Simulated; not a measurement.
# SnO2 (P4_2/mnm): V_O-V_Sn, q = −2, part 2 of 2

How does the lattice of SnO2 (P4_2/mnm) respond to V_O-V_Sn at charge −2, and which states lie at the filling edge? The model is a cell of 72 host atoms with 1 O and 1 Sn taken out.

Plane-wave PAW DFT, r2SCAN; relaxation and single points of a defect supercell at fixed charge in a uniform background.

So far: Starting point; Relaxation, r2SCAN.

**3. Single point on the relaxed structure**

Level of this step: plane-wave PAW DFT, r2SCAN; single point of a charged defect supercell on the structure relaxed with r2SCAN; PAW set soft_1.

The relaxed structure is kept and the sampling changed to a 2×2×2 shifted mesh. This run also reports how far each state near the gap is spread.

The sampling is now a 2×2×2 shifted mesh.

Input file qm2.point/input.yaml:

```yaml
crystal:
  checkpoint: "../qm2.relax.run"
  host: checkpoint
total_charge: -2
basis:
  ecutwfc: 500
  xc_grid: 2
hamiltonian:
  xc: r2scan
  pseudopotentials: { kind: paw, paw: { folder: soft_1 } }
kpoints:
  mp_grid: { grid: [2, 2, 2], shift: [0.5, 0.5, 0.5] }
scf:
  occupations: { method: fermi_dirac, width: 0.01 }
  max_iter: 100
output:
  forces: true
  eigenvalues: true
  charged_corrections:
    epsilon: [4.6, 4.6, 4.91]
    static_epsilon: [13.48, 13.48, 10.42]
    defect_position: [0.326486, 0.673514, 0.5]
  eigenstates: { localisation: true }
  populations: true
checkpoint:
  read: "../qm2.relax.run"
  write: "../qm2.point.run"
  compress: false
  write_wavefunctions: false
  write_every: 100000
```

Run with:

```sh
$ dft run input.yaml --threads 4 --pin off --max-ram 15073MiB --backend cpu --events-out ev --progress --plain --runs-dir out
```

Numbers of over 12 decimals in the logs are rounded to 6 here.

The log of the run:

```text
[...]
crystal.checkpoint: the structure is that of <dir>, a `relax` run, at its step 6: its result, under r2scan at a charge of -2 e; 70 atoms read, 0 with a starting moment; crystal.structure_sha256 for this input is
[...]
Crystal: 70 atoms, lattice volume = 869.415 Å³
Basis set: ecut = 500 eV, 22119 PW (Γ), exchange–correlation on 144×144×144 points (8 copies of the dense FFT grid, shifted against one another)
Bands: 373, of which v1, the nominal top of the filled ones, is band 303 counted from 1 (302 counted from 0)
Symmetry: 1 space group operations
[...]
k-points: 4 of 8 (time reversal used)
[...]
Stability of the state it starts from, as read at its close in the unpolarized treatment: not read negative (Ritz values of 1 − χ₀K, real part plus size of imaginary part, from 1.0 to 1.3, by its mixing steps under no symmetry)
[...]
SCF iter   5: F=-165595.356881 eV  HF=-165595.356881 eV  |F-HF|=1.38e-8  |Δ(HF+E_count)|=   9.16e-8  Δρ=3.30e-6  dr2=7.49e-8  dr2_τ=8.59e-9  ethr=1.65e-11  ⟨swp⟩=9.2  Hψ=6667  notcnv=0
SCF 1 converged in 5 iterations: F = -165595.356881 eV  dr2 = 7.49e-8
[...]
SCF converged after 5 iterations
Free energy (F): -165595.356881 eV
[...]
Internal energy: -165595.356881 eV  (E = F + TS)
E sigma→0 (E₀):  -165595.356881 eV
Fermi energy:    9.869505 eV
[...]
--- Forces (eV/Å), atoms counted from 1 ---
  atom   1  Sn     0.00573642    -0.00612087    -0.00622318
  atom   2  Sn     0.00205241    -0.00001789    -0.00167971
  [... 16 atoms left out ...]
  atom  19  Sn    -0.00328623     0.00656644     0.00935756
  [... 6 atoms left out ...]
  atom  26  O      0.00151147    -0.00152334     0.00000832
  atom  27  O      0.00330065    -0.00140130    -0.00069263
  atom  28  O     -0.00357958    -0.00036171    -0.00379560
  atom  29  Sn    -0.00759093     0.00119895    -0.00819009
  [... 2 atoms left out ...]
  atom  32  O      0.00032428    -0.00102676     0.00383263
  atom  33  O      0.00023938     0.00678064     0.00397892
  atom  34  O      0.00484751    -0.00189595    -0.00022389
  [... 25 atoms left out ...]
  atom  60  Sn     0.00129247     0.00368792     0.00148075
  [... 5 atoms left out ...]
  atom  66  Sn    -0.00202039     0.00086582    -0.00210042
  [... 4 atoms left out ...]
  max |Σ_I F_I| component: 1.95e-3 eV/Å
[...]
F Makov-Payne    = n/a  (the rows are of the electrons' constant alone; dft place-levels tells what screens the charge)
[...]
--- Band table (eV) ---
[...]
[... further k-points left out ...]
--- Löwdin populations: 70 sites ---
  site symbol       q [e]
     0     Sn     12.1633
     1     Sn     12.1575
  [... 16 atoms left out ...]
    18     Sn     12.1691
  [... 6 atoms left out ...]
    25      O      6.8389
    26      O      6.8957
    27      O      6.8956
    28     Sn     12.1691
  [... 2 atoms left out ...]
    31      O      6.8602
    32      O      6.8957
    33      O      6.8956
  [... 25 atoms left out ...]
    59     Sn     12.1625
  [... 5 atoms left out ...]
    65     Sn     12.1625
  [... 4 atoms left out ...]
  spilling = 0.005238 (of n_electrons = 606.000000)
```

It took 2 min on 4 threads of Arm Neoverse V2, shared host; peak memory 7 GiB; 8 min of CPU time.

Reading the cycles: dr2 is the Hartree energy of the density residual (eV), the measure of convergence; HF is the Harris–Foulkes estimate of the energy, which meets the free energy F at convergence.

Under r2SCAN at a 2×2×2 shifted mesh the largest force component on this structure is 0.01 eV/Å.

States next to the filling edge at the first k-point, on the run's own zero (eigenstates.tsv). The participation number counts the atoms that a state is spread over, of 70; bands count from 0.

```csv
spin,band,energy (eV),occupation,participation,largest share on,share
both,297,8.540,2.00,8.4,O28,0.17
both,298,8.627,2.00,6.7,O27,0.20
both,299,8.714,2.00,6.0,O34,0.21
both,300,8.746,2.00,8.6,O26,0.19
both,301,8.865,2.00,7.2,O28,0.19
both,302,8.931,2.00,6.9,O28,0.19
both,303,10.827,0.00,26.5,Sn60,0.10
both,304,11.912,0.00,35.4,Sn60,0.08
both,305,12.539,0.00,26.0,Sn60,0.11
both,306,12.873,0.00,50.2,Sn41,0.05
both,307,13.225,0.00,46.4,Sn2,0.06
```

Under r2SCAN at the first k-point of a 2×2×2 shifted mesh, the highest filled state is spread over 7 of 70 atoms, and the lowest empty one, 1.90 eV above it, is spread over 27 of 70 atoms.

Valence electrons by atom (Löwdin), nearest atoms first, with the excess over far atoms of the same element, which can also hold differences between inequivalent host sites (the log counts sites from 0):

```csv
atom,distance from the centre (Å),electrons,excess
O33,2.39,6.896,0.022
O27,2.39,6.896,0.022
O28,2.39,6.896,0.022
O34,2.39,6.896,0.022
Sn66,2.98,12.162,-0.002
Sn60,2.98,12.162,-0.002
O26,3.13,6.839,-0.035
Sn29,3.28,12.169,0.004
```

From the caveats of place-levels on the r2SCAN run of this state at a 2×2×2 shifted mesh, each cut to its opening words:

- charge −2: it parts from the run at its places by a charge that spreads by about 2.9 Å along one vector (1.7 Å or more is wide), by its potential at epsilon [4.6, 4.6, [...]
- charge −2: the far atoms show a dipole or second moment of the defect's charge, for which the correction takes or leaves out 0.385 eV: further moments aren't read, and [...]
- charge −2: its displacements don't fall off away from the defect: farther atoms stand 0.054 Å off the host's places

**4. Outcome**

```json
{"charge": "−2", "total moment": "none, the run has no spin polarisation", "energy gained in the first finished relaxation of this state as set up": "4.07 eV, from the randomly displaced start", "largest displacement from the ideal sites": "0.19 Å", "atoms nearest to the centre": "O 2.39, O 2.39, O 2.39, O 2.39, Sn 2.98, Sn 2.98 Å", "highest filled state at the first k-point": "spread over 7 of 70 atoms", "lowest empty state at the first k-point": "1.90 eV above it, spread over 27 of 70 atoms"}
```

At charge −2 the cell relaxes by 4.07 eV from its start (a figure that depends in part on that start) in its first finished relaxation; after the last one (r2SCAN) atoms stand up to 0.19 Å from the ideal sites; at the first k-point the highest filled state is spread over 7 of 70 atoms and the lowest empty one lies 1.90 eV above it. place-levels (r2SCAN) holds charge −2 at 0 μB (lowest) and 2 μB (1.48 eV over the lowest), and puts (−1/−2) at 1.03 eV and (−2/−3) at 2.37 eV (with band filling) above the valence top, with a gap of 1.80 eV. The energy fell by 4.069 eV from the randomly displaced start; against the sites as typed, O43 ends farthest off, by 0.19 Å, once the mean shift is taken out. Against a neutral run at the same places, place-levels reads the difference in charge as wide (2.94 Å where it is widest against the cell, wide from 1.66 Å); the carrier so read can be that of either run. What this leaves open: r2SCAN makes the gap too small and tends to spread out bound carriers; spin–orbit coupling, which can matter with heavy atoms, is left out.

[Logs are printed without paths, hosts, clocks, repeated set-up lines and the standing remarks that a program may print on its own settings, such as how far it seeks lower states.]

[Hosts, paths, dates, database ids (printed as entryN), source tags and the programs' standing remarks are cut or masked in the printed files.]

[A defect's name tells the site on which it was built; relaxed atoms can leave that site.]

[For some hosts the program warned that the k-mesh of the response run may be too coarse for force constants and the static dielectric constant; such warnings are not shown here.]
